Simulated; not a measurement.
# SrO (Fm-3m): V_O, q = 0

Aim: the structure, spin and electronic states of V_O in SrO (Fm-3m) with charge 0. The model is a cell of 54 host atoms with 1 O taken out.

Method: plane-wave PAW DFT, r2SCAN; relaxation and single points of a defect supercell.

**1. The structure**

The cell holds 53 atoms: 27 Sr and 26 O. Its edges and angles: a = 10.782 Å, b = 10.782 Å, c = 10.782 Å, α = 60.0°, β = 60.0°, γ = 60.0°. It derives from SrO (space group Fm-3m). Nearest the centre at fractional (0.667, 0.667, 0.333): Sr27 at 2.54 Å, Sr31 at 2.54 Å, Sr43 at 2.54 Å, Sr33 at 2.54 Å, Sr49 at 2.54 Å, Sr45 at 2.54 Å, O14 at 3.59 Å, O10 at 3.59 Å.

Screening for the image-charge correction: ε∞ = 3.86, ε0 = 21.43, computed on the host (DFPT, PBEsol, on the r2SCAN cell), and a cell off the functional's own equilibrium shifts the ionic part.

The relaxed host is scaled by −1.5 % along all axes; the dielectric constants are those of the unstrained host.

The cell's shortest repeat is 10.8 Å.

The run is spin-polarised, with the moment locked to 2 μB.

**2. Relaxing the atoms, r2SCAN**

Random displacements of about 0.05 Å break the site symmetry at the start, so that the relaxation can reach a distorted minimum if there is one. Forces are taken at one point at (¼, ¼, ¼). The moment is locked at 2 μB to get this spin state; other moments, where tried, are runs of their own.

Input file q0_M2.relax/input.yaml:

```yaml
crystal:
  lattice:
    - [0.0, 7.6243018, 7.6243018]
    - [7.6243018, 0.0, 7.6243018]
    - [7.6243018, 7.6243018, 0.0]
  atoms:
    - { symbol: Sr, position: [0.16666667, 0.16666667, 0.16666667] }
    - { symbol: O, position: [0.0, 0.0, 0.0] }
    - { symbol: Sr, position: [0.16666667, 0.16666667, 0.5] }
    - { symbol: O, position: [0.0, 0.0, 0.33333333] }
    - { symbol: Sr, position: [0.16666667, 0.16666667, 0.83333333] }
    - { symbol: O, position: [0.0, 0.0, 0.66666667] }
    - { symbol: Sr, position: [0.16666667, 0.5, 0.16666667] }
    - { symbol: O, position: [0.0, 0.33333333, 0.0] }
    - { symbol: Sr, position: [0.16666667, 0.5, 0.5] }
    - { symbol: O, position: [0.0, 0.33333333, 0.33333333] }
    - { symbol: Sr, position: [0.16666667, 0.5, 0.83333333] }
    - { symbol: O, position: [0.0, 0.33333333, 0.66666667] }
    - { symbol: Sr, position: [0.16666667, 0.83333333, 0.16666667] }
    - { symbol: O, position: [0.0, 0.66666667, 0.0] }
    - { symbol: Sr, position: [0.16666667, 0.83333333, 0.5] }
    - { symbol: O, position: [0.0, 0.66666667, 0.33333333] }
    - { symbol: Sr, position: [0.16666667, 0.83333333, 0.83333333] }
    - { symbol: O, position: [0.0, 0.66666667, 0.66666667] }
    - { symbol: Sr, position: [0.5, 0.16666667, 0.16666667] }
    - { symbol: O, position: [0.33333333, 0.0, 0.0] }
    - { symbol: Sr, position: [0.5, 0.16666667, 0.5] }
    - { symbol: O, position: [0.33333333, 0.0, 0.33333333] }
    - { symbol: Sr, position: [0.5, 0.16666667, 0.83333333] }
    - { symbol: O, position: [0.33333333, 0.0, 0.66666667] }
    - { symbol: Sr, position: [0.5, 0.5, 0.16666667] }
    - { symbol: O, position: [0.33333333, 0.33333333, 0.0] }
    - { symbol: Sr, position: [0.5, 0.5, 0.5] }
    - { symbol: O, position: [0.33333333, 0.33333333, 0.33333333] }
    - { symbol: Sr, position: [0.5, 0.5, 0.83333333] }
    - { symbol: O, position: [0.33333333, 0.33333333, 0.66666667] }
    - { symbol: Sr, position: [0.5, 0.83333333, 0.16666667] }
    - { symbol: O, position: [0.33333333, 0.66666667, 0.0] }
    - { symbol: Sr, position: [0.5, 0.83333333, 0.5] }
    - { symbol: O, position: [0.33333333, 0.66666667, 0.33333333] }
    - { symbol: Sr, position: [0.5, 0.83333333, 0.83333333] }
    - { symbol: O, position: [0.33333333, 0.66666667, 0.66666667] }
    - { symbol: Sr, position: [0.83333333, 0.16666667, 0.16666667] }
    - { symbol: O, position: [0.66666667, 0.0, 0.0] }
    - { symbol: Sr, position: [0.83333333, 0.16666667, 0.5] }
    - { symbol: O, position: [0.66666667, 0.0, 0.33333333] }
    - { symbol: Sr, position: [0.83333333, 0.16666667, 0.83333333] }
    - { symbol: O, position: [0.66666667, 0.0, 0.66666667] }
    - { symbol: Sr, position: [0.83333333, 0.5, 0.16666667] }
    - { symbol: O, position: [0.66666667, 0.33333333, 0.0] }
    - { symbol: Sr, position: [0.83333333, 0.5, 0.5] }
    - { symbol: O, position: [0.66666667, 0.33333333, 0.33333333] }
    - { symbol: Sr, position: [0.83333333, 0.5, 0.83333333] }
    - { symbol: O, position: [0.66666667, 0.33333333, 0.66666667] }
    - { symbol: Sr, position: [0.83333333, 0.83333333, 0.16666667] }
    - { symbol: O, position: [0.66666667, 0.66666667, 0.0] }
    - { symbol: Sr, position: [0.83333333, 0.83333333, 0.5] }
    - { symbol: Sr, position: [0.83333333, 0.83333333, 0.83333333] }
    - { symbol: O, position: [0.66666667, 0.66666667, 0.66666667] }
  host:
    repeats: [3, 3, 3]
    atoms:
      - { symbol: Sr, position: [0.5, 0.5, 0.5] }
      - { symbol: O, position: [0.0, 0.0, 0.0] }
basis:
  ecutwfc: 500
  xc_grid: 2
hamiltonian:
  xc: r2scan
  pseudopotentials: { kind: paw, paw: { folder: soft_1 } }
kpoints:
  mp_grid: { grid: [1, 1, 1], shift: [0.25, 0.25, 0.25] }
magnetization:
  spin_polarized: true
  initial_magnetization: 2
  spin_locking: { lock_magnetization: hard }
scf:
  occupations: { method: fixed }
  max_iter: 60
output:
  forces: true
  charged_corrections:
    epsilon: 3.86
    static_epsilon: 21.43
    defect_position: [0.666667, 0.666667, 0.333333]
relax:
  f_tol: 0.02
  max_steps: 80
  random_displacement: { amplitude: 0.05, seed: 9104 }
checkpoint:
  write: "../q0_M2.relax.run"
  compress: false
  write_wavefunctions: true
  write_every: 100000
```

Launch:

```bash
$ dft run input.yaml --threads 4 --pin off --max-ram 15073MiB --backend cpu --events-out ev --progress --plain --runs-dir out
```

Numbers of over 12 decimals in the logs are rounded to 6 here.

What it wrote:

```text
[... repeated set-up lines and file paths are left out, and long positions are rounded to six places ...]
Warning: This run holds its total moment fixed (magnetization.spin_locking.lock_magnetization: hard) and mixes its density by anderson or broyden (scf.mixing.algorithm, typed or taken by auto). [...]
Engine: dft, aarch64-unknown-linux-gnu
Pseudopotentials: kind: paw
Pseudopotential: Sr, paw, valence charge 10, recommended cutoff 500 eV (meta_gga), soft_1/Sr.paw
Pseudopotential: O, paw, valence charge 6, recommended cutoff 500 eV (meta_gga), soft_1/O.paw
Functional definition: r2SCAN
  parameter k0 = 0.174
  parameter k1 = 0.065
  parameter a1 = 4.9479
  exchange = r2scan_x(k0 = k0, k1 = k1, a1 = a1)
  correlation = r2scan_c
Crystal: 53 atoms, lattice volume = 886.401 Å³
Basis set: ecut = 500 eV, 22419 PW (Γ), exchange–correlation on 160×160×160 points (8 copies of the dense FFT grid, shifted against one another)
Bands: 267, of which v1, the nominal top of the filled ones, is band 213 counted from 1 (212 counted from 0)
Symmetry: 1 space group operations
k-points: 1
Non-local potential: Sr, projectors of the file, l = 0: 3, l = 1: 2, l = 2: 2
Non-local potential: O, projectors of the file, l = 0: 2, l = 1: 2, l = 2: 1
PAW form: soft (Blöchl's): semilocal exchange-correlation on the pseudo side does not see the compensation charge
PAW frozen core: Sr, regenerated for the run's functional (the file was generated under x = pbe(κ = 0.804, μ = 0.219515), c = pbe(β = 0.066725))
PAW frozen core: O, regenerated for the run's functional (the file was generated under x = pbe(κ = 0.804, μ = 0.219515), c = pbe(β = 0.066725))
PAW one-centre angular grid: Sr, 302 points (default); XC on 160 Gauss nodes
PAW one-centre angular grid: O, 302 points (default); XC on 160 Gauss nodes
Initial density: superposition of atomic densities (chi_scale 0.1, normalization cell, long waves kept (reshape's long-wave potential 0.32 eV rms))
Starting moments: Σ|m| = 2 μB on 53 of 53 sites
Initial wavefunctions: pseudopotential atomic-orbital guess
Functional: x = r2scan, c = r2scan; τ floored in thin density (d = 2e-4 eV/Å³)
SCF iter   1: F=—  HF=-110855.464267 eV  |F-HF|=—  |Δ(HF+E_count)|=         —  Δρ=3.84e-2 (↑3.84e-2 ↓3.77e-2)  dr2=4.39e1  dr2_τ=4.89e-1  dr2_m=7.77e-2  M=2.000 μB ∫|m|=2.030 μB  β_m=1.20  ethr=3.10e-3  ⟨swp⟩=14.0  Hψ=2538  notcnv=0  defer=102
preconditioner: auto → Resta (q_TF=auto, 2.415 Å⁻¹)  ε∞=3.2  [insulator: Δε(μ)=0.096 eV  Ē_g=16.135 eV  n_scr=180 (ndim 8)  ℏωp=24.1 eV  f_vac=0.000  ε∞_Penn≈3.2]
spin=Collinear: Resta preconditioning applied to the charge; magnetization (m = ρ↑ − ρ↓) channel mixes plain (no charge-response kernel on spin).
SCF iter   2: F=—  HF=-110853.526931 eV  |F-HF|=—  |Δ(HF+E_count)|=    1.94e0  Δρ=1.60e-2 (↑1.60e-2 ↓1.59e-2)  dr2=9.40e0  dr2_τ=1.73e-1  dr2_m=8.33e-3  M=2.000 μB ∫|m|=2.152 μB  β_m=1.20  ethr=3.10e-3  ⟨swp⟩=4.5  Hψ=783  notcnv=0  defer=101  κ⁻¹=1.0e0(r=1)
SCF iter   3: F=—  HF=-110853.967185 eV  |F-HF|=—  |Δ(HF+E_count)|=   4.40e-1  Δρ=1.03e-2 (↑1.03e-2 ↓1.02e-2)  dr2=4.40e0  dr2_τ=4.62e-2  dr2_m=1.14e-3  M=2.000 μB ∫|m|=2.085 μB  β_m=1.20  ethr=2.21e-3  ⟨swp⟩=4.5  Hψ=917  notcnv=0  defer=104  κ⁻¹=3.3e-2(r=2)
SCF iter   4: F=—  HF=-110855.322116 eV  |F-HF|=—  |Δ(HF+E_count)|=    1.35e0  Δρ=3.74e-3 (↑3.66e-3 ↓3.74e-3)  dr2=5.27e-1  dr2_τ=4.77e-3  dr2_m=2.49e-3  M=2.000 μB ∫|m|=2.126 μB  β_m=1.20  ethr=1.03e-3  ⟨swp⟩=5.5  Hψ=795  notcnv=0  defer=104  κ⁻¹=9.1e-3(r=3)
SCF iter   5: F=—  HF=-110855.450848 eV  |F-HF|=—  |Δ(HF+E_count)|=   1.29e-1  Δρ=2.19e-3 (↑2.19e-3 ↓2.06e-3)  dr2=1.63e-1  dr2_τ=1.94e-3  dr2_m=1.01e-3  M=2.000 μB ∫|m|=2.113 μB  β_m=1.20  ethr=1.24e-4  ⟨swp⟩=5.0  Hψ=1306  notcnv=0  defer=101  κ⁻¹=1.4e-3(r=4)
SCF iter   6: F=—  HF=-110855.461613 eV  |F-HF|=—  |Δ(HF+E_count)|=   1.08e-2  Δρ=1.46e-3 (↑1.45e-3 ↓1.46e-3)  dr2=8.74e-2  dr2_τ=7.74e-4  dr2_m=1.53e-4  M=2.000 μB ∫|m|=2.092 μB  β_m=1.20  ethr=3.84e-5  ⟨swp⟩=5.0  Hψ=777  notcnv=0  defer=104  κ⁻¹=5.2e-4(r=5)
SCF iter   7: F=—  HF=-110855.468471 eV  |F-HF|=—  |Δ(HF+E_count)|=   6.86e-3  Δρ=6.37e-4 (↑5.99e-4 ↓6.37e-4)  dr2=9.99e-3  dr2_τ=2.12e-4  dr2_m=3.99e-4  M=2.000 μB ∫|m|=2.088 μB  β_m=1.20  ethr=2.05e-5  ⟨swp⟩=6.5  Hψ=791  notcnv=0  defer=104  κ⁻¹=1.9e-4(r=6)
SCF iter   8: F=—  HF=-110855.475484 eV  |F-HF|=—  |Δ(HF+E_count)|=   7.01e-3  Δρ=3.61e-4 (↑3.61e-4 ↓2.92e-4)  dr2=5.76e-3  dr2_τ=5.02e-5  dr2_m=1.77e-4  M=2.000 μB ∫|m|=2.084 μB  β_m=1.20  ethr=2.35e-6  ⟨swp⟩=4.0  Hψ=921  notcnv=0  defer=104  κ⁻¹=7.9e-5(r=7)
SCF iter   9: F=—  HF=-110855.476480 eV  |F-HF|=—  |Δ(HF+E_count)|=   9.96e-4  Δρ=2.66e-4 (↑2.66e-4 ↓1.73e-4)  dr2=3.94e-3  dr2_τ=2.96e-5  dr2_m=8.03e-5  M=2.000 μB ∫|m|=2.080 μB  β_m=1.20  ethr=1.35e-6  ⟨swp⟩=3.5  Hψ=774  notcnv=0  defer=104  κ⁻¹=1.0e-5(r=8)
SCF iter  10: F=—  HF=-110855.476287 eV  |F-HF|=—  |Δ(HF+E_count)|=   1.93e-4  Δρ=9.97e-5 (↑9.97e-5 ↓9.59e-5)  dr2=3.50e-4  dr2_τ=5.29e-6  dr2_m=6.79e-6  M=2.000 μB ∫|m|=2.080 μB  β_m=1.20  ethr=9.25e-7  ⟨swp⟩=5.0  Hψ=887  notcnv=0  defer=104  κ⁻¹=2.1e-5(r=8)
SCF iter  11: F=—  HF=-110855.476362 eV  |F-HF|=—  |Δ(HF+E_count)|=   7.46e-5  Δρ=7.49e-5 (↑7.49e-5 ↓5.79e-5)  dr2=2.44e-4  dr2_τ=2.31e-6  dr2_m=7.30e-6  M=2.000 μB ∫|m|=2.081 μB  β_m=1.20  ethr=8.21e-8  ⟨swp⟩=4.0  Hψ=769  notcnv=0  defer=104  κ⁻¹=1.7e-5(r=8)
SCF iter  12: F=—  HF=-110855.476377 eV  |F-HF|=—  |Δ(HF+E_count)|=   1.46e-5  Δρ=2.90e-5 (↑2.90e-5 ↓2.90e-5)  dr2=2.15e-5  dr2_τ=4.63e-7  dr2_m=5.68e-7  M=2.000 μB ∫|m|=2.080 μB  β_m=1.20  ethr=5.74e-8  ⟨swp⟩=3.5  Hψ=919  notcnv=0  defer=104  κ⁻¹=3.3e-5(r=8)
SCF iter  13: F=—  HF=-110855.476386 eV  |F-HF|=—  |Δ(HF+E_count)|=   9.77e-6  Δρ=1.57e-5 (↑1.57e-5 ↓1.53e-5)  dr2=6.03e-6  dr2_τ=1.24e-7  dr2_m=1.03e-7  M=2.000 μB ∫|m|=2.080 μB  β_m=1.20  ethr=2.35e-9  ⟨swp⟩=6.5  Hψ=1722  notcnv=0  κ⁻¹=4.0e-5(r=8)
SCF iter  14: F=-110855.476388 eV  HF=-110855.476387 eV  |F-HF|=4.95e-7  |Δ(HF+E_count)|=   1.17e-6  Δρ=1.25e-5 (↑1.25e-5 ↓1.20e-5)  dr2=3.31e-6  dr2_τ=7.52e-8  dr2_m=2.20e-8  M=2.000 μB ∫|m|=2.080 μB  ethr=1.42e-9  ⟨swp⟩=4.5  Hψ=1395  notcnv=0
SCF 1 converged in 14 iterations: F = -110855.476388 eV  dr2 = 3.31e-6
  greatest PAW one-centre occupation: 0.989 electrons in one spin orbital (limit 2), on the Sr atom at site 42 (counted from 0), in its partial waves of l = 0
relax step   1: F+E_penalty+E_count = -110855.47638795 eV  Δ(F+E_penalty+E_count) = +0.000e0 eV  max|allowed force component| = 1.357e0 eV/Å  Δτ_max = 0.0000 Å  (14 SCF iters, dr2 threshold 1.00e-5 eV, accepted)
[...]
SCF iter   3: F=—  HF=-110856.386457 eV  |F-HF|=—  |Δ(HF+E_count)|=   3.42e-5  Δρ=7.84e-5 (↑7.84e-5 ↓6.57e-5)  dr2=3.45e-4  dr2_τ=9.22e-7  dr2_m=5.84e-7  M=2.000 μB ∫|m|=2.094 μB  β_m=1.20  ethr=1.25e-7  ⟨swp⟩=2.5  Hψ=596  notcnv=0  defer=103  κ⁻¹=3.7e-2(r=2)
SCF iter   4: F=—  HF=-110856.386370 eV  |F-HF|=—  |Δ(HF+E_count)|=   8.73e-5  Δρ=4.33e-5 (↑2.85e-5 ↓4.33e-5)  dr2=6.09e-5  dr2_τ=4.44e-7  dr2_m=1.26e-6  M=2.000 μB ∫|m|=2.094 μB  β_m=1.20  ethr=8.10e-8  ⟨swp⟩=2.0  Hψ=757  notcnv=0  defer=100  κ⁻¹=8.5e-3(r=3)
SCF iter   5: F=—  HF=-110856.388038 eV  |F-HF|=—  |Δ(HF+E_count)|=   1.67e-3  Δρ=1.44e-5 (↑1.22e-5 ↓1.44e-5)  dr2=7.19e-6  dr2_τ=7.14e-8  dr2_m=1.07e-7  M=2.000 μB ∫|m|=2.094 μB  β_m=1.20  ethr=1.43e-8  ⟨swp⟩=2.0  Hψ=862  notcnv=0  defer=96  κ⁻¹=1.4e-3(r=4)
SCF iter   6: F=—  HF=-110856.388038 eV  |F-HF|=—  |Δ(HF+E_count)|=   3.43e-7  Δρ=7.62e-6 (↑7.62e-6 ↓7.28e-6)  dr2=2.34e-6  dr2_τ=1.78e-8  dr2_m=2.72e-8  M=2.000 μB ∫|m|=2.094 μB  β_m=1.20  ethr=1.69e-9  ⟨swp⟩=2.0  Hψ=759  notcnv=0  defer=96  κ⁻¹=7.3e-4(r=5)
SCF iter   7: F=—  HF=-110856.388038 eV  |F-HF|=—  |Δ(HF+E_count)|=   1.68e-7  Δρ=4.22e-6 (↑4.22e-6 ↓3.78e-6)  dr2=6.76e-7  dr2_τ=4.92e-9  dr2_m=1.79e-8  M=2.000 μB ∫|m|=2.094 μB  β_m=1.20  ethr=5.50e-10  ⟨swp⟩=2.0  Hψ=661  notcnv=0  defer=96  κ⁻¹=3.0e-4(r=6)
SCF iter   8: F=—  HF=-110856.388038 eV  |F-HF|=—  |Δ(HF+E_count)|=   1.75e-7  Δρ=1.95e-6 (↑1.65e-6 ↓1.95e-6)  dr2=1.07e-7  dr2_τ=1.25e-9  dr2_m=4.41e-9  M=2.000 μB ∫|m|=2.094 μB  β_m=1.20  ethr=1.59e-10  ⟨swp⟩=2.5  Hψ=834  notcnv=0  defer=96  κ⁻¹=6.0e-5(r=7)
SCF iter   9: F=—  HF=-110856.388038 eV  |F-HF|=—  |Δ(HF+E_count)|=   3.37e-8  Δρ=1.29e-6 (↑1.29e-6 ↓1.02e-6)  dr2=3.07e-8  dr2_τ=4.84e-10  dr2_m=2.14e-9  M=2.000 μB ∫|m|=2.094 μB  β_m=1.20  ethr=2.35e-11  ⟨swp⟩=4.5  Hψ=1479  notcnv=0  κ⁻¹=2.1e-5(r=8)
SCF iter  10: F=—  HF=-110856.388038 eV  |F-HF|=—  |Δ(HF+E_count)|=   1.48e-9  Δρ=7.96e-7 (↑7.96e-7 ↓6.92e-7)  dr2=1.55e-8  dr2_τ=1.98e-10  dr2_m=4.74e-10  M=2.000 μB ∫|m|=2.094 μB  β_m=1.20  ethr=7.20e-12  ⟨swp⟩=3.5  Hψ=1332  notcnv=0  κ⁻¹=1.2e-5(r=8)
SCF iter  11: F=-110856.388038 eV  HF=-110856.388038 eV  |F-HF|=7.57e-10  |Δ(HF+E_count)|=   6.40e-9  Δρ=5.03e-7 (↑5.03e-7 ↓3.68e-7)  dr2=5.98e-9  dr2_τ=7.12e-11  dr2_m=2.65e-10  M=2.000 μB ∫|m|=2.094 μB  ethr=3.64e-12  ⟨swp⟩=3.5  Hψ=1321  notcnv=0
SCF 7 converged in 11 iterations: F = -110856.388038 eV  dr2 = 5.98e-9
relax step   7: F+E_penalty+E_count = -110856.38803835 eV  Δ(F+E_penalty+E_count) = -4.196e-4 eV  max|allowed force component| = 1.236e-2 eV/Å  Δτ_max = 0.0033 Å  (11 SCF iters, accepted)
NSCF: frozen V_eff on 1 k-points
the band table was solved once a step of the walk had ended and its energy, with any forces and stress, was formed, with the checks that follow a solve (2778 applications of the Hamiltonian). They found nothing against the state; [...]
iter 1 solved again at ethr=1.40e-12 eV; its pass at ethr=3.10e-3 eV (dr2=5.98e-9 eV) is discarded
SCF iter   1: F=—  HF=-110856.388038 eV  |F-HF|=—  |Δ(HF+E_count)|=         —  Δρ=5.02e-7 (↑5.02e-7 ↓3.67e-7)  dr2=5.92e-9  dr2_τ=7.10e-11  dr2_m=2.65e-10  M=2.000 μB ∫|m|=2.094 μB  β_m=1.20  ethr=1.40e-12  ⟨swp⟩=2.0  Hψ=1915  notcnv=0
SCF iter   2: F=-110856.388038 eV  HF=-110856.388038 eV  |F-HF|=7.28e-10  |Δ(HF+E_count)|=  8.88e-10  Δρ=3.86e-7 (↑3.86e-7 ↓3.06e-7)  dr2=5.46e-9  dr2_τ=3.24e-11  dr2_m=4.14e-11  M=2.000 μB ∫|m|=2.094 μB  ethr=1.39e-12  ⟨swp⟩=2.5  Hψ=970  notcnv=0
SCF 8 converged in 2 iterations: F = -110856.388038 eV  dr2 = 5.46e-9
NSCF: frozen V_eff on 1 k-points
the band table was solved once a step of the walk had ended and its energy, with any forces and stress, was formed, with the checks that follow a solve (1895 applications of the Hamiltonian). They found nothing against the state; [...]
SCF converged after 2 iterations
Stability not checked: this state was not tested for a lower state beside it, because the mixer in use, unlike msr1, does not test its closes by its own steps (another_mixer; see scf.mixing.algorithm and scf.lower_state_search)
Magnetization: 2.0000 μB (214.0000 up, 212.0000 down)
Absolute magnetization: 2.0903 μB (∫|ρ↑−ρ↓|, with the PAW one-centre terms)
Spin contamination: 0.0014 ħ² per cell (⟨S²⟩ above its minimum at these occupations)
Per-site moments (μB) at R_I (Å): [(0.00986105, 1.044706), (0.00343055, 1.008966), (0.00957314, 1.046615), [... 50 left out ...]
Free energy (F): -110856.388038 eV
Harris-Foulkes:  -110856.388038 eV  (|F-HF|=7.28e-10)
Internal energy: -110856.388038 eV  (E = F + TS)
E sigma→0 (E₀):  -110856.388038 eV
Fermi energy:    11.796639 (↑ 12.137066, ↓ 7.879901) eV
--- Per-component energies (eV) ---
  E_band       = -1707.580047
  E_kinetic    = 10832.752347
  E_local      = -23589.795691  (includes V_loc(G=0)·N_el)
  E_nonlocal   = 7626.841966
  E_hartree    = 6351.487746
  E_xc         = -6370.583184
  E_vxc        = -7361.722902  (∫ρ·V_xc dr)
  E_paw        = -77499.678824  (= ΣΔE_a)
  E_vpaw       = -2337.705646  (= ΣTr[D̂ρ^β])
  E_aug_tail   = 0.007042  (compensation charges beyond the density's cutoff)
  E_vtau       = 419.067023  (kinetic-family band-sum trace: ∫τ·v_τ [+ j·A + Jᵃ·Aᵃ] dr)
  E_ewald      = -28202.645993
  E_core_change = -4.773447  (= ΣΔE_core)
  E_smearing   = -0.000000  (= −TS)
  E_closure    = 0.000000  (closes the sum)
  Σ components = -110856.388038   (vs F -110856.388038, Δ=0.00e0)
--- Forces (eV/Å), atoms counted from 1 ---
  atom   1  Sr    -0.00307446    -0.00586566     0.00441443
  atom   2  O      0.00147216    -0.00183949    -0.00974461
  [... 7 atoms left out ...]
  atom  10  O     -0.00141880    -0.00338216     0.00067826
  [... 3 atoms left out ...]
  atom  14  O      0.00400612    -0.00071059    -0.00648037
  [... 1 atom left out ...]
  atom  16  O     -0.00067229    -0.00108282     0.00913392
  [... 10 atoms left out ...]
  atom  27  Sr    -0.00887511    -0.00521378     0.00533540
  [... 3 atoms left out ...]
  atom  31  Sr     0.00519197     0.00270855     0.00135909
  [... 1 atom left out ...]
  atom  33  Sr    -0.00763029     0.00328949     0.00121924
  [... 9 atoms left out ...]
  atom  43  Sr     0.00126908     0.00695565    -0.00047860
  [... 1 atom left out ...]
  atom  45  Sr     0.00008031    -0.00160360    -0.00662985
  [... 3 atoms left out ...]
  atom  49  Sr     0.00105443    -0.00486909     0.00200967
  [... 3 atoms left out ...]
  atom  53  O      0.00840867     0.00822859    -0.00316381
  max |Σ_I F_I| component: 7.20e-3 eV/Å
--- Band table (eV) ---
  k-point 0 ↑: bands = ["-25.3594", "-25.3208", "-25.3108", "-25.3046", [... 259 left out ...] "16.2882", "16.3092", "16.3106", "16.3178"]
  k-point 0 ↓: bands = ["-25.3193", "-25.2797", "-25.2710", "-25.2652", [... 259 left out ...] "16.3261", "16.3421", "16.3433", "16.4067"]
--- Relaxed structure (7 steps of the walk, 7 accepted, 0 SCFs on fresh bases) ---
  F+E_penalty+E_count = -110856.38803835 eV   max|allowed force component| = 1.236e-2 eV/Å
  atoms:
    - { symbol: Sr, position: [0.166103, 0.166198, 0.167407] }
    - { symbol: O, position: [-0.000902, -0.000641, 0.000182] }
    [... 7 atoms left out ...]
    - { symbol: O, position: [-0.002743, 0.334560, 0.333948] }
    [... 3 atoms left out ...]
    - { symbol: O, position: [-0.002234, 0.666521, 0.001516] }
    [... 1 atom left out ...]
    - { symbol: O, position: [-0.002307, 0.666185, 0.334018] }
    [... 10 atoms left out ...]
    - { symbol: Sr, position: [0.492539, 0.493405, 0.506645] }
    [... 3 atoms left out ...]
    - { symbol: Sr, position: [0.492868, 0.838632, 0.160938] }
    [... 1 atom left out ...]
    - { symbol: Sr, position: [0.492351, 0.839661, 0.507096] }
    [... 9 atoms left out ...]
    - { symbol: Sr, position: [0.838430, 0.493508, 0.160615] }
    [... 1 atom left out ...]
    - { symbol: Sr, position: [0.838675, 0.494191, 0.506207] }
    [... 3 atoms left out ...]
    - { symbol: Sr, position: [0.838837, 0.838809, 0.161360] }
    [... 3 atoms left out ...]
    - { symbol: O, position: [0.665589, 0.666404, 0.664650] }
```

It took 5.5 min on 4 threads of Arm Neoverse V2, shared host; peak memory 3.7 GiB.

[end of part 1 of 2]

[Logs are printed without paths, hosts, clocks, repeated set-up lines and the standing remarks that a program may print on its own settings, such as how far it seeks lower states.]

[Hosts, paths, dates, database ids (printed as entryN), source tags and the programs' standing remarks are cut or masked in the printed files.]

[A defect's name tells the site on which it was built; relaxed atoms can leave that site.]

[For some hosts the program warned that the k-mesh of the response run may be too coarse for force constants and the static dielectric constant; such warnings are not shown here.]
